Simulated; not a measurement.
# Preparing Mg2NCl (R-3m) as a host crystal, part 2 of 2

Aim: the runs on the perfect crystal Mg2NCl (R-3m) that a defect calculation needs first.

Plane-wave PAW DFT, PBEsol; relaxation of the defect-free supercell from its symmetric sites (the session's first sound run).

So far: Set-up; Defect free supercell relaxed from its symmetric sites.

## (3) Defect free supercell relaxed from displaced atoms

This step: plane-wave PAW DFT, PBEsol; relaxation of the defect-free supercell from random displacements, a test of the host's stability.

File pristine.rattled/input.yaml:

```yaml
crystal:
  lattice:
    - [-4.9304930947, 8.5398645463, 0.0]
    - [-9.8609861894, 0.0, 0.0]
    - [-3.2869953965, 1.897747677, 11.8639023975]
  atoms:
    - { symbol: Mg, position: [0.2589334755, 0.2589334755, 0.33479936] }
    - { symbol: Mg, position: [0.0743998578, 0.0743998578, 0.16520064] }
    - { symbol: "N", position: [0.1666666667, 0.1666666667, 0.25] }
    - { symbol: Cl, position: [0.0, 0.0, 0.0] }
    - { symbol: Mg, position: [0.2589334755, 0.2589334755, 0.83479936] }
    - { symbol: Mg, position: [0.0743998578, 0.0743998578, 0.66520064] }
    - { symbol: "N", position: [0.1666666667, 0.1666666667, 0.75] }
    - { symbol: Cl, position: [0.0, 0.0, 0.5] }
    - { symbol: Mg, position: [0.2589334755, 0.5922668089, 0.33479936] }
    - { symbol: Mg, position: [0.0743998578, 0.4077331911, 0.16520064] }
    - { symbol: "N", position: [0.1666666667, 0.5, 0.25] }
    - { symbol: Cl, position: [0.0, 0.3333333333, 0.0] }
    - { symbol: Mg, position: [0.2589334755, 0.5922668089, 0.83479936] }
    - { symbol: Mg, position: [0.0743998578, 0.4077331911, 0.66520064] }
    - { symbol: "N", position: [0.1666666667, 0.5, 0.75] }
    - { symbol: Cl, position: [0.0, 0.3333333333, 0.5] }
    - { symbol: Mg, position: [0.2589334755, 0.9256001422, 0.33479936] }
    - { symbol: Mg, position: [0.0743998578, 0.7410665245, 0.16520064] }
    - { symbol: "N", position: [0.1666666667, 0.8333333333, 0.25] }
    - { symbol: Cl, position: [0.0, 0.6666666667, 0.0] }
    - { symbol: Mg, position: [0.2589334755, 0.9256001422, 0.83479936] }
    - { symbol: Mg, position: [0.0743998578, 0.7410665245, 0.66520064] }
    - { symbol: "N", position: [0.1666666667, 0.8333333333, 0.75] }
    - { symbol: Cl, position: [0.0, 0.6666666667, 0.5] }
    - { symbol: Mg, position: [0.5922668089, 0.2589334755, 0.33479936] }
    - { symbol: Mg, position: [0.4077331911, 0.0743998578, 0.16520064] }
    - { symbol: "N", position: [0.5, 0.1666666667, 0.25] }
    - { symbol: Cl, position: [0.3333333333, 0.0, 0.0] }
    - { symbol: Mg, position: [0.5922668089, 0.2589334755, 0.83479936] }
    - { symbol: Mg, position: [0.4077331911, 0.0743998578, 0.66520064] }
    - { symbol: "N", position: [0.5, 0.1666666667, 0.75] }
    - { symbol: Cl, position: [0.3333333333, 0.0, 0.5] }
    - { symbol: Mg, position: [0.5922668089, 0.5922668089, 0.33479936] }
    - { symbol: Mg, position: [0.4077331911, 0.4077331911, 0.16520064] }
    - { symbol: "N", position: [0.5, 0.5, 0.25] }
    - { symbol: Cl, position: [0.3333333333, 0.3333333333, 0.0] }
    - { symbol: Mg, position: [0.5922668089, 0.5922668089, 0.83479936] }
    - { symbol: Mg, position: [0.4077331911, 0.4077331911, 0.66520064] }
    - { symbol: "N", position: [0.5, 0.5, 0.75] }
    - { symbol: Cl, position: [0.3333333333, 0.3333333333, 0.5] }
    - { symbol: Mg, position: [0.5922668089, 0.9256001422, 0.33479936] }
    - { symbol: Mg, position: [0.4077331911, 0.7410665245, 0.16520064] }
    - { symbol: "N", position: [0.5, 0.8333333333, 0.25] }
    - { symbol: Cl, position: [0.3333333333, 0.6666666667, 0.0] }
    - { symbol: Mg, position: [0.5922668089, 0.9256001422, 0.83479936] }
    - { symbol: Mg, position: [0.4077331911, 0.7410665245, 0.66520064] }
    - { symbol: "N", position: [0.5, 0.8333333333, 0.75] }
    - { symbol: Cl, position: [0.3333333333, 0.6666666667, 0.5] }
    - { symbol: Mg, position: [0.9256001422, 0.2589334755, 0.33479936] }
    - { symbol: Mg, position: [0.7410665245, 0.0743998578, 0.16520064] }
    - { symbol: "N", position: [0.8333333333, 0.1666666667, 0.25] }
    - { symbol: Cl, position: [0.6666666667, 0.0, 0.0] }
    - { symbol: Mg, position: [0.9256001422, 0.2589334755, 0.83479936] }
    - { symbol: Mg, position: [0.7410665245, 0.0743998578, 0.66520064] }
    - { symbol: "N", position: [0.8333333333, 0.1666666667, 0.75] }
    - { symbol: Cl, position: [0.6666666667, 0.0, 0.5] }
    - { symbol: Mg, position: [0.9256001422, 0.5922668089, 0.33479936] }
    - { symbol: Mg, position: [0.7410665245, 0.4077331911, 0.16520064] }
    - { symbol: "N", position: [0.8333333333, 0.5, 0.25] }
    - { symbol: Cl, position: [0.6666666667, 0.3333333333, 0.0] }
    - { symbol: Mg, position: [0.9256001422, 0.5922668089, 0.83479936] }
    - { symbol: Mg, position: [0.7410665245, 0.4077331911, 0.66520064] }
    - { symbol: "N", position: [0.8333333333, 0.5, 0.75] }
    - { symbol: Cl, position: [0.6666666667, 0.3333333333, 0.5] }
    - { symbol: Mg, position: [0.9256001422, 0.9256001422, 0.33479936] }
    - { symbol: Mg, position: [0.7410665245, 0.7410665245, 0.16520064] }
    - { symbol: "N", position: [0.8333333333, 0.8333333333, 0.25] }
    - { symbol: Cl, position: [0.6666666667, 0.6666666667, 0.0] }
    - { symbol: Mg, position: [0.9256001422, 0.9256001422, 0.83479936] }
    - { symbol: Mg, position: [0.7410665245, 0.7410665245, 0.66520064] }
    - { symbol: "N", position: [0.8333333333, 0.8333333333, 0.75] }
    - { symbol: Cl, position: [0.6666666667, 0.6666666667, 0.5] }
basis:
  ecutwfc: 420
  xc_grid: 2
hamiltonian:
  xc: pbesol
kpoints:
  mp_grid: { grid: [1, 1, 1], shift: [0.25, 0.25, 0.25] }
scf:
  occupations: { method: fermi_dirac, width: 0.01 }
  max_iter: 80
output:
  forces: true
relax:
  f_tol: 0.01
  max_steps: 120
  random_displacement: { amplitude: 0.08, seed: 8997 }
checkpoint:
  write: "../pristine.rattled.run"
  compress: false
  write_wavefunctions: false
  write_every: 100000
```

The run is started by

```console
$ dft run input.yaml --threads 4 --pin off --max-ram 14131MiB --backend cpu --events-out ev --progress --plain --runs-dir out
```

Numbers of over 12 decimals in the logs are rounded to 6 here.

The program printed:

```text
[...]
Crystal: 72 atoms, lattice volume = 999.077 Å³
Basis set: ecut = 420 eV, 19563 PW (Γ), exchange–correlation on 144×144×180 points (8 copies of the dense FFT grid, shifted against one another)
Bands: 360, of which v1, the nominal top of the filled ones, is band 288 counted from 1 (287 counted from 0)
Symmetry: 1 space group operations
k-points: 1
[...]
SCF iter   1: F=—  HF=-94825.746351 eV  |F-HF|=—  |Δ(HF+E_count)|=         —  Δρ=6.06e-3  dr2=3.72e-1  ethr=1.77e-3  ⟨swp⟩=6.0  Hψ=1550  notcnv=0  defer=20
[...]
SCF iter   7: F=-94825.621672 eV  HF=-94825.621671 eV  |F-HF|=1.08e-7  |Δ(HF+E_count)|=   7.04e-6  Δρ=8.54e-6  dr2=6.68e-7  ethr=4.34e-10  ⟨swp⟩=3.0  Hψ=1082  notcnv=0
SCF 1 converged in 7 iterations: F = -94825.621672 eV  dr2 = 6.68e-7
[...]
relax step   1: F+E_penalty+E_count = -94825.62167155 eV  Δ(F+E_penalty+E_count) = +0.000e0 eV  max|allowed force component| = 1.564e0 eV/Å  Δτ_max = 0.0000 Å  (7 SCF iters, dr2 threshold 2.50e-6 eV, accepted)
[...]
relax step   2: F+E_penalty+E_count = -94826.90260612 eV  Δ(F+E_penalty+E_count) = -1.281e0 eV  max|allowed force component| = 1.186e0 eV/Å  Δτ_max = 0.1376 Å  (6 SCF iters, dr2 threshold 1.00e-4 eV, accepted)
relax step   3: F+E_penalty+E_count = -94827.55050579 eV  Δ(F+E_penalty+E_count) = -6.479e-1 eV  max|allowed force component| = 5.434e-2 eV/Å  Δτ_max = 0.1146 Å  (5 SCF iters, dr2 threshold 8.80e-5 eV, accepted)
relax step   4: F+E_penalty+E_count = -94827.55052117 eV  Δ(F+E_penalty+E_count) = -1.538e-5 eV  max|allowed force component| = 5.367e-2 eV/Å  Δτ_max = 0.0000 Å  (5 SCF iters, accepted)
relax step   5: F+E_penalty+E_count = -94827.54129800 eV  Δ(F+E_penalty+E_count) = +9.223e-3 eV  max|allowed force component| = 5.970e-2 eV/Å  Δτ_max = 0.0207 Å  (7 SCF iters, dr2 threshold 1.80e-7 eV, rejected (line search))
relax step   6: F+E_penalty+E_count = -94827.55358822 eV  Δ(F+E_penalty+E_count) = -3.067e-3 eV  max|allowed force component| = 2.600e-2 eV/Å  Δτ_max = 0.0104 Å  (7 SCF iters, accepted)
relax step   7: F+E_penalty+E_count = -94827.55435444 eV  Δ(F+E_penalty+E_count) = -7.662e-4 eV  max|allowed force component| = 1.189e-3 eV/Å  Δτ_max = 0.0063 Å  (6 SCF iters, dr2 threshold 1.59e-7 eV, accepted)
iter 1 solved again at ethr=8.37e-12 eV; its pass at ethr=3.10e-3 eV (dr2=4.82e-8 eV) is discarded
[...]
SCF iter   3: F=-94827.554354 eV  HF=-94827.554354 eV  |F-HF|=1.60e-10  |Δ(HF+E_count)|=  3.06e-10  Δρ=4.25e-7  dr2=2.61e-9  ethr=1.14e-12  ⟨swp⟩=1.0  Hψ=727  notcnv=0
SCF 8 converged in 3 iterations: F = -94827.554354 eV  dr2 = 2.61e-9
relax step   8: F+E_penalty+E_count = -94827.55435447 eV  Δ(F+E_penalty+E_count) = -2.414e-8 eV  max|allowed force component| = 1.187e-3 eV/Å  Δτ_max = 0.0000 Å  (3 SCF iters, accepted)
SCF converged after 3 iterations
Free energy (F): -94827.554354 eV
[...]
Internal energy: -94827.554354 eV  (E = F + TS)
E sigma→0 (E₀):  -94827.554354 eV
Fermi energy:    9.038866 eV
[...]
--- Forces (eV/Å), atoms counted from 1 ---
  atom   1  Mg    -0.00073718    -0.00094978     0.00046991
  atom   2  Mg     0.00019607     0.00089205     0.00016541
  atom   3  N     -0.00004270     0.00017072    -0.00065120
  atom   4  Cl     0.00011343     0.00048703     0.00038846
  atom   5  Mg    -0.00033295    -0.00012750    -0.00001617
  atom   6  Mg    -0.00026834    -0.00017292     0.00078091
  atom   7  N      0.00024123    -0.00052608     0.00035958
  atom   8  Cl     0.00071958     0.00029255     0.00013913
  atom   9  Mg    -0.00021348    -0.00079312    -0.00008366
  atom  10  Mg    -0.00012767     0.00000986     0.00069171
  atom  11  N      0.00001047     0.00029735     0.00041668
  atom  12  Cl    -0.00037486     0.00025653    -0.00036110
  atom  13  Mg     0.00114628    -0.00068175    -0.00042815
  atom  14  Mg    -0.00044832    -0.00012256    -0.00019929
  atom  15  N     -0.00031062     0.00036996     0.00031853
  atom  16  Cl     0.00052528    -0.00031881     0.00009717
  atom  17  Mg    -0.00051043    -0.00029634    -0.00044054
  atom  18  Mg    -0.00020486     0.00014917     0.00034895
  atom  19  N      0.00030239     0.00002623    -0.00038858
  atom  20  Cl    -0.00001014     0.00019526     0.00002212
  atom  21  Mg    -0.00007252     0.00051856    -0.00116327
  atom  22  Mg    -0.00061676     0.00056745     0.00000945
  atom  23  N      0.00006655    -0.00013030     0.00035239
  atom  24  Cl     0.00059911    -0.00009086     0.00000504
  atom  25  Mg    -0.00000764    -0.00104094    -0.00072641
  atom  26  Mg    -0.00102927     0.00002411     0.00013325
  atom  27  N     -0.00007790     0.00016699    -0.00004179
  atom  28  Cl     0.00048743     0.00026983     0.00038837
  atom  29  Mg     0.00034585    -0.00045174    -0.00050929
  atom  30  Mg    -0.00043321     0.00077777     0.00049950
  atom  31  N     -0.00011187    -0.00017499    -0.00042342
  atom  32  Cl     0.00111670     0.00008598    -0.00024076
  atom  33  Mg    -0.00008139     0.00014779    -0.00005616
  atom  34  Mg     0.00002302    -0.00006429     0.00085392
  atom  35  N     -0.00022938     0.00044817    -0.00007649
  atom  36  Cl    -0.00002803     0.00048801    -0.00109924
  atom  37  Mg     0.00002343    -0.00024621    -0.00002361
  atom  38  Mg    -0.00017690     0.00073251    -0.00055991
  atom  39  N      0.00034732     0.00017239     0.00067154
  atom  40  Cl     0.00038921     0.00015191    -0.00035917
  atom  41  Mg     0.00017642    -0.00043457     0.00012422
  atom  42  Mg     0.00026138    -0.00031666     0.00090181
  atom  43  N      0.00025604     0.00118634    -0.00002174
  atom  44  Cl    -0.00005658     0.00031417    -0.00075495
  atom  45  Mg    -0.00075707    -0.00094480    -0.00075738
  atom  46  Mg    -0.00050717     0.00045246     0.00104536
  atom  47  N     -0.00012034    -0.00058210     0.00019523
  atom  48  Cl     0.00040234     0.00020076    -0.00064095
  atom  49  Mg     0.00041037    -0.00081256     0.00044455
  atom  50  Mg    -0.00044867    -0.00023899     0.00073793
  atom  51  N     -0.00030633    -0.00019303    -0.00044204
  atom  52  Cl     0.00047201     0.00050871     0.00028917
  atom  53  Mg     0.00032972    -0.00002355    -0.00017540
  atom  54  Mg     0.00071014     0.00015611     0.00048262
  atom  55  N     -0.00019047     0.00003147     0.00015302
  atom  56  Cl     0.00036674     0.00046427     0.00037405
  atom  57  Mg    -0.00049679     0.00001215    -0.00007580
  atom  58  Mg    -0.00020553    -0.00013082     0.00053528
  atom  59  N      0.00033837    -0.00004742    -0.00030387
  atom  60  Cl     0.00011616     0.00031659    -0.00039824
  atom  61  Mg    -0.00050840    -0.00074411    -0.00070311
  atom  62  Mg    -0.00033782     0.00076916    -0.00040864
  atom  63  N     -0.00007205    -0.00059750     0.00038813
  atom  64  Cl     0.00028797    -0.00010916     0.00043590
  atom  65  Mg     0.00060985    -0.00012459     0.00029627
  atom  66  Mg    -0.00113989    -0.00039266     0.00037589
  atom  67  N     -0.00000707    -0.00032010    -0.00027909
  atom  68  Cl     0.00018360     0.00025470    -0.00017544
  atom  69  Mg     0.00003162    -0.00091932    -0.00075986
  atom  70  Mg    -0.00006961     0.00047835     0.00035855
  atom  71  N     -0.00007226     0.00006609    -0.00033169
  atom  72  Cl     0.00005746     0.00013455    -0.00014987
  max |Σ_I F_I| component: 7.90e-5 eV/Å
--- Relaxed structure (8 steps of the walk, 7 accepted, 0 SCFs on fresh bases) ---
  F+E_penalty+E_count = -94827.55435447 eV   max|allowed force component| = 1.187e-3 eV/Å
  atoms:
    - { symbol: Mg, position: [0.259267, 0.259008, 0.335174] }
    - { symbol: Mg, position: [0.074300, 0.074106, 0.165738] }
    - { symbol: N, position: [0.166777, 0.166556, 0.250467] }
    - { symbol: Cl, position: [5.192076481136714e-5, -5.656113193340768e-5, 0.000444] }
    - { symbol: Mg, position: [0.259233, 0.259025, 0.835193] }
    - { symbol: Mg, position: [0.074306, 0.074112, 0.665720] }
    - { symbol: N, position: [0.166770, 0.166574, 0.750457] }
    - { symbol: Cl, position: [8.168234460854962e-5, -1.269319502664179e-5, 0.500460] }
    - { symbol: Mg, position: [0.259257, 0.592344, 0.335182] }
    - { symbol: Mg, position: [0.074323, 0.407426, 0.165725] }
    - { symbol: N, position: [0.166782, 0.499891, 0.250454] }
    - { symbol: Cl, position: [4.627705386625224e-5, 0.333253, 0.000474] }
    - { symbol: Mg, position: [0.259236, 0.592391, 0.835192] }
    - { symbol: Mg, position: [0.074307, 0.407436, 0.665735] }
    - { symbol: N, position: [0.166759, 0.499904, 0.750473] }
    - { symbol: Cl, position: [0.000105, 0.333310, 0.500455] }
    - { symbol: Mg, position: [0.259239, 0.925680, 0.335195] }
    - { symbol: Mg, position: [0.074314, 0.740758, 0.165735] }
    - { symbol: N, position: [0.166777, 0.833230, 0.250462] }
    - { symbol: Cl, position: [5.4895575714222764e-5, 0.666603, 0.000457] }
    - { symbol: Mg, position: [0.259221, 0.925707, 0.835191] }
    - { symbol: Mg, position: [0.074285, 0.740770, 0.665742] }
    - { symbol: N, position: [0.166766, 0.833246, 0.750455] }
    - { symbol: Cl, position: [8.91573688846653e-5, 0.666648, 0.500462] }
    - { symbol: Mg, position: [0.592594, 0.259009, 0.335192] }
    - { symbol: Mg, position: [0.407643, 0.074077, 0.165734] }
    - { symbol: N, position: [0.500118, 0.166553, 0.250456] }
    - { symbol: Cl, position: [0.333390, -4.991938787692285e-5, 0.000448] }
    - { symbol: Mg, position: [0.592567, 0.259038, 0.835198] }
    - { symbol: Mg, position: [0.407629, 0.074109, 0.665735] }
    - { symbol: N, position: [0.500099, 0.166571, 0.750473] }
    - { symbol: Cl, position: [0.333423, -1.2630045948078261e-5, 0.500467] }
    - { symbol: Mg, position: [0.592569, 0.592356, 0.335187] }
    - { symbol: Mg, position: [0.407657, 0.407423, 0.165724] }
    - { symbol: N, position: [0.500110, 0.499891, 0.250460] }
    - { symbol: Cl, position: [0.333367, 0.333269, 0.000496] }
    - { symbol: Mg, position: [0.592566, 0.592378, 0.835176] }
    - { symbol: Mg, position: [0.407613, 0.407443, 0.665755] }
    - { symbol: N, position: [0.500093, 0.499916, 0.750460] }
    - { symbol: Cl, position: [0.333421, 0.333311, 0.500474] }
    - { symbol: Mg, position: [0.592590, 0.925688, 0.335178] }
    - { symbol: Mg, position: [0.407647, 0.740768, 0.165726] }
    - { symbol: N, position: [0.500100, 0.833230, 0.250461] }
    - { symbol: Cl, position: [0.333381, 0.666606, 0.000478] }
    - { symbol: Mg, position: [0.592580, 0.925684, 0.835193] }
    - { symbol: Mg, position: [0.407627, 0.740785, 0.665716] }
    - { symbol: N, position: [0.500104, 0.833237, 0.750457] }
    - { symbol: Cl, position: [0.333410, 0.666641, 0.500482] }
    - { symbol: Mg, position: [0.925925, 0.259030, 0.335184] }
    - { symbol: Mg, position: [0.740986, 0.074087, 0.165723] }
    - { symbol: N, position: [0.833448, 0.166556, 0.250461] }
    - { symbol: Cl, position: [0.666717, -4.318504556050909e-5, 0.000453] }
    - { symbol: Mg, position: [0.925900, 0.259041, 0.835178] }
    - { symbol: Mg, position: [0.740961, 0.074125, 0.665739] }
    - { symbol: N, position: [0.833432, 0.166579, 0.750458] }
    - { symbol: Cl, position: [0.666749, -2.658099433755501e-5, 0.500449] }
    - { symbol: Mg, position: [0.925918, 0.592345, 0.335185] }
    - { symbol: Mg, position: [0.740982, 0.407422, 0.165734] }
    - { symbol: N, position: [0.833446, 0.499894, 0.250460] }
    - { symbol: Cl, position: [0.666712, 0.333281, 0.000467] }
    - { symbol: Mg, position: [0.925905, 0.592353, 0.835197] }
    - { symbol: Mg, position: [0.740952, 0.407446, 0.665735] }
    - { symbol: N, position: [0.833438, 0.499905, 0.750456] }
    - { symbol: Cl, position: [0.666764, 0.333301, 0.500448] }
    - { symbol: Mg, position: [0.925913, 0.925698, 0.335182] }
    - { symbol: Mg, position: [0.740987, 0.740740, 0.165732] }
    - { symbol: N, position: [0.833451, 0.833220, 0.250457] }
    - { symbol: Cl, position: [0.666721, 0.666609, 0.000467] }
    - { symbol: Mg, position: [0.925910, 0.925703, 0.835191] }
    - { symbol: Mg, position: [0.740969, 0.740781, 0.665729] }
    - { symbol: N, position: [0.833431, 0.833239, 0.750468] }
    - { symbol: Cl, position: [0.666753, 0.666625, 0.500462] }
```

Wall time 1.7 min (4 threads of Arm Neoverse V1, shared host); peak memory 2 GiB.

The steps of the relaxation:

| step | energy less that of the first step (eV) | largest force component (eV/Å) |
| --- | --- | --- |
| 1 | 0.0000 | 1.5644 |
| 2 | -1.2809 | 1.1865 |
| 3 | -1.9288 | 0.0543 |
| 4 | -1.9288 | 0.0537 |
| 5 | -1.9196 | 0.0597 |
| 6 | -1.9319 | 0.0260 |
| 7 | -1.9327 | 0.0012 |
| 8 | -1.9327 | 0.0012 |

Relaxation step 5 was tried and not accepted.

The relaxation ends 27 meV an atom lower than the displaced start, with a largest force component of 0.0012 eV/Å.

## (4) Results

- supercell relaxed in its symmetry less the displaced and relaxed one: 0.000 eV

The energy fell by 1.933 eV from the randomly displaced start; the atoms end within 0.005 Å of the sites as typed, once the mean shift is taken out. The displaced cell ends within 0.01 eV of the symmetric one relaxed in its symmetry, so no lower structure shows in this supercell. All at zero temperature.

[Logs are printed without paths, hosts, clocks, repeated set-up lines and the standing remarks that a program may print on its own settings, such as how far it seeks lower states.]

[Hosts, paths, dates, database ids (printed as entryN), source tags and the programs' standing remarks are cut or masked in the printed files.]

[Runs of the host that timed out are not shown.]

[For some hosts the program warned that the k-mesh of the response run may be too coarse for force constants and the static dielectric constant; such warnings are not always shown.]

[The program warned that the k-mesh of a response run behind this text may be too coarse: force constants, and the static dielectric constant and all else formed from them, are not shown converged.]
